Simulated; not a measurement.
## Cs2SnBr6 (Fm-3m): the dielectric response by several routes

How strongly does Cs2SnBr6 (Fm-3m) screen? Routes: perturbation theory, a sum over states and the RPA step of G0W0.

Calculated with an electronic-structure code; linear response on LDA, plane waves, PAW.

Report form: the programs' logs are mostly left out.

## 1. Set-up

Symmetry: Fm-3m, No. 225, cubic system. Conventional cell: a = 10.827 Å, b = 10.827 Å, c = 10.827 Å, α = 90.00°, β = 90.00°, γ = 90.00°. Cs has 12 Br at 3.83 Å nearest. Nearest to Sn lie 6 Br at 2.61 Å. Nearest to Br lie 1 Sn at 2.61 Å and 4 Cs at 3.83 Å. Farther neighbours and most contacts between anions are not listed.

Geometry: measured lattice cell, ions relaxed with LDA; the structure entry is the Materials Project's. The runs that relaxed it are not among those shown. Spin-orbit coupling is left out unless a step names it. The default PAW set here is soft_2. Its files were made with PBE.

## 2. Response to a homogeneous field

The response to a uniform field gives ε∞, a yardstick for the screening that GW builds on its mesh.

This step: dielectric response by perturbation theory, LDA, plane waves, PAW.

The input, input.yaml:

```yaml
crystal:
  lattice:
    - [0.0, 5.41325, 5.41325]
    - [5.41325, 0.0, 5.41325]
    - [5.41325, 5.41325, 0.0]
  atoms:
    - { symbol: Cs, position: [0.75, 0.75, 0.75] }
    - { symbol: Cs, position: [0.25, 0.25, 0.25] }
    - { symbol: Sn, position: [0.0, 0.0, 0.0] }
    - { symbol: Br, position: [0.2414846498, 0.2414846498, 0.7585153502] }
    - { symbol: Br, position: [0.7585153502, 0.7585153502, 0.2414846498] }
    - { symbol: Br, position: [0.7585153502, 0.2414846498, 0.2414846498] }
    - { symbol: Br, position: [0.2414846498, 0.7585153502, 0.2414846498] }
    - { symbol: Br, position: [0.2414846498, 0.7585153502, 0.7585153502] }
    - { symbol: Br, position: [0.7585153502, 0.2414846498, 0.7585153502] }
kpoints:
  mp_grid: { grid: [4, 4, 4] }
hamiltonian:
  xc: lda
scf:
  occupations: { method: fixed }
dielectric: {}
```

On the command line:

```
dft run input.yaml --threads 24 --pin off --max-ram 82944MiB --backend cuda --events-out ev --progress --plain --runs-dir out --devices 1 --max-vram 78GiB
```

Wall time 7.9 s (1 × NVIDIA GB200 (shared by 2 runs) with 24 threads of Arm Neoverse V2, shared host); peak memory 2 GiB.

Numbers from this step:

* stated error of ε∞: 0.019

One over ε∞ averages 0.27, near the quarter of exact exchange in PBE0.

High-frequency dielectric tensor:

```
3.65 0.00 0.00
0.00 3.65 0.00
0.00 0.00 3.65
```

Born effective charge (e), principal values of the symmetric part by kind of site:

| atom | atoms with these values | low | middle | high | mean |
| --- | --- | --- | --- | --- | --- |
| Cs1 | 2 | 1.35 | 1.35 | 1.35 | 1.35 |
| Sn3 | 1 | 3.42 | 3.42 | 3.42 | 3.42 |
| Br4 | 6 | -1.59 | -0.73 | -0.73 | -1.02 |

In full for Sn3:

```
3.42 0.00 0.00
0.00 3.42 0.00
0.00 0.00 3.42
```

## 3. Independent-particle spectrum

The independent-particle spectrum shows where the oscillator strength lies, before excitons and local fields.

This step: independent-particle optics on LDA, plane waves, PAW.

Changes to input.yaml since step 2:

```diff
@@ -21,2 +21,4 @@
   occupations: { method: fixed }
-dielectric: {}
+  n_extra_bands: 217
+output:
+  optics: { e_range: [0, 25], de: 0.1, sigma: 0.2 }
```

Wall time 4.8 s (1 × NVIDIA GB200 (shared by 2 runs) with 24 threads); peak memory 3.5 GiB.

This step gave:

```yaml
eps_infinity_without_local_fields_xx_yy_zz: 4.319, 4.319, 4.319
electrons_in_the_f_sum_xx_yy_zz: 72.40, 72.40, 72.40
bands_in_the_explicit_sum_the_static_value_is_completed_to_all_bands: 254
```

The sum gives ε∞ = 4.32 without local fields.

The ε₂, xx=yy=zz has structure finer than the step of the table below, so its rows give means over 1 eV, whole bins alone (the curve runs from 0 to 25 eV). Peaks (eV: height): 2.6: 1.29, 5.3: 5.39, 7.4: 5.72, 10.4: 3.69, 13.2: 3.04.

Independent particles, no local fields, Gaussian width 0.2 eV. The ε₂, xx=yy=zz by photon energy; means over each step:

| photon energy (eV) | ε₂, xx=yy=zz |
| --- | --- |
| 1 | 0.00798 |
| 2 | 0.772 |
| 3 | 0.849 |
| 4 | 0.142 |
| 5 | 3.24 |
| 6 | 4.24 |
| 7 | 5.41 |
| 8 | 4.35 |
| 9 | 2.69 |
| 10 | 3.22 |
| 11 | 2.70 |
| 12 | 2.20 |
| 13 | 2.82 |
| 14 | 2.47 |
| 15 | 1.40 |
| 16 | 1.04 |
| 17 | 0.747 |
| 18 | 0.584 |
| 19 | 0.482 |
| 20 | 0.409 |
| 21 | 0.293 |
| 22 | 0.277 |
| 23 | 0.294 |
| 24 | 0.228 |

Independent particles, no local fields, Gaussian width 0.2 eV. The loss function, xx=yy=zz by photon energy; read off at these points:

| photon energy (eV) | loss function, xx=yy=zz |
| --- | --- |
| 1.00 | 0 |
| 1.50 | 0.00399 |
| 2.00 | 0.0352 |
| 2.50 | 0.0558 |
| 3.00 | 0.0589 |
| 3.50 | 0.0125 |
| 4.00 | 0.00265 |
| 4.50 | 0.0101 |
| 5.00 | 0.0456 |
| 5.50 | 0.117 |
| 6.00 | 0.106 |
| 6.50 | 0.115 |
| 7.00 | 0.147 |
| 7.50 | 0.165 |
| 8.00 | 0.227 |
| 8.50 | 0.324 |
| 9.00 | 0.313 |
| 9.50 | 0.315 |
| 10.00 | 0.251 |
| 10.50 | 0.270 |
| 11.00 | 0.399 |
| 11.50 | 0.450 |
| 12.00 | 0.434 |
| 12.50 | 0.377 |
| 13.00 | 0.331 |
| 13.50 | 0.359 |
| 14.00 | 0.390 |
| 14.50 | 0.406 |
| 15.00 | 0.491 |
| 15.50 | 0.796 |
| 16.00 | 0.875 |
| 16.50 | 0.800 |
| 17.00 | 1.16 |
| 17.50 | 1.44 |
| 18.00 | 1.67 |
| 18.50 | 1.96 |
| 19.00 | 2.07 |
| 19.50 | 2.16 |
| 20.00 | 2.22 |
| 20.50 | 2.70 |
| 21.00 | 2.11 |
| 21.50 | 1.82 |
| 22.00 | 1.35 |
| 22.50 | 1.44 |
| 23.00 | 1.18 |
| 23.30 | 1.47 |
| 23.50 | 1.40 |
| 24.00 | 1.22 |
| 24.50 | 1.01 |
| 25.00 | 0.605 |

## 4. RPA screening from the G0W0 run

G0W0 replaces the xc potential by the self-energy, built once from these orbitals. Only a window of levels is corrected, while the sums run over the empty bands that the input names.

This step: G0W0 on LDA, plane waves, PAW.

Changes to input.yaml since step 3:

```diff
@@ -16,3 +16,3 @@
 kpoints:
-  mp_grid: { grid: [4, 4, 4] }
+  mp_grid: { grid: [2, 2, 2] }
 hamiltonian:
@@ -21,4 +21,7 @@
   occupations: { method: fixed }
-  n_extra_bands: 217
-output:
-  optics: { e_range: [0, 25], de: 0.1, sigma: 0.2 }
+gw:
+  n_empty_bands: 946
+  ecut_chi: 120.0
+  qp_bands: [v3, c3]
+  qp_kpoints: band_edges
+  screening: { model: contour_deformation }
```

Run time: 3.9 s. Hardware: 1 × NVIDIA GB200 (shared by 2 runs) with 24 threads; peak memory 2 GiB.

This step gave:

```yaml
bands_summed: 983
rpa_eps_infinity_on_this_mesh_eigenvalues: 4.100, 4.100, 4.100
plane_waves_in_the_screening_matrix: 941
g0w0_gap_on_the_mesh: 3.052 eV
k_of_the_valence_top: 0, 0, 0
k_of_the_conduction_bottom: 0, 0, 0
starting_gap_on_the_mesh: 1.197 eV
least_direct_g0w0_gap_on_the_computed_points: 3.052 eV
```

The gap on the mesh goes from 1.20 eV to 3.05 eV, a correction of +1.85 eV. Between the two edge states, bare exchange in place of the xc potential would open the gap by 7.43 eV, and correlation takes back 5.57 eV.

Mean over the mesh in bins of 0.25 1/Å. Table of static inverse dielectric function, diagonal by length of q+G:

| length of q+G (Å⁻¹) | static inverse dielectric function, diagonal |
| --- | --- |
| 0.54 | 0.362 |
| 0.82 | 0.412 |
| 0.97 | 0.458 |
| 1.27 | 0.526 |
| 1.47 | 0.592 |
| 1.74 | 0.645 |
| 2.01 | 0.708 |
| 2.21 | 0.746 |
| 2.47 | 0.790 |
| 2.71 | 0.82 |
| 2.98 | 0.849 |
| 3.25 | 0.874 |
| 3.51 | 0.894 |
| 3.76 | 0.911 |
| 3.98 | 0.925 |
| 4.25 | 0.940 |
| 4.52 | 0.952 |
| 4.75 | 0.961 |
| 5.00 | 0.969 |
| 5.25 | 0.976 |
| 5.49 | 0.981 |

## 5. The values together

Times are wall times on 1 × NVIDIA GB200 (shared by 2 runs) with 24 threads of Arm Neoverse V2, shared host, good to a factor of about two.

| method | mesh | ε∞, low | middle | high | mean | time |
| --- | --- | --- | --- | --- | --- | --- |
| perturbation theory (local fields and xc kernel) | 4×4×4 (response on 64 points) | 3.65 | 3.65 | 3.65 | 3.65 | 7.9 s |
| sum over states (no local fields) | 4×4×4 | 4.32 | 4.32 | 4.32 | 4.32 | 4.8 s |
| RPA with local fields, on the GW mesh | 2×2×2 | 4.10 | 4.10 | 4.10 | 4.10 | 3.9 s |

## 6. Results

| Property | Result |
| --- | --- |
| perturbation theory (local fields and xc kernel) | 3.65, 3.65, 3.65 |
| sum over states (no local fields) | 4.32, 4.32, 4.32 |
| RPA with local fields, on the GW mesh | 4.10, 4.10, 4.10 |

**Reading.** Mean Born effective charge: Cs1 1.35, Sn3 3.42, Br4 -1.02 e. The most distinct maxima of the ε₂, xx=yy=zz lie at 2.6, 5.3, 7.4, 10.4 and 13.2 eV, the highest at 7.4 eV. The most distinct maxima of the loss function, xx=yy=zz lie at 20.5 and 23.3 eV, the highest at 20.5 eV. The sum without local fields gives 4.32 in the mean against 3.65 by perturbation theory; local fields lower ε∞ and the xc kernel gives part of it back, though the sum also carries the error of its own mesh. The RPA values on the 2×2×2 mesh average 1.12 times those of perturbation theory (means 4.10 and 3.65). Without the xc kernel RPA should lie a little lower; it lies higher here. Perturbation theory sums its response on a denser mesh of its own, so the coarser sum of the GW run is the likely cause. LDA usually puts the gap too low, which tends to raise ε∞. Ions are clamped, so the lattice part of the static constant is not in these numbers.

[Paths, hosts, dates, memory and timing lines, banners, echoed tables and standing remarks are left out of the program output.]

[Logs are printed without paths, hosts, clocks, repeated set-up lines and the standing remarks that a program may print on its own settings, such as how far it seeks lower states.]

[Runs of the session that timed out or met a known fault of the program may be left out.]

[Cells called generated may have been cut or substituted from an entry of the Crystallography Open Database or the Materials Project.]

[Hosts, paths, dates, database ids (printed as entryN), source tags and the programs' standing remarks are cut or masked in the printed files.]
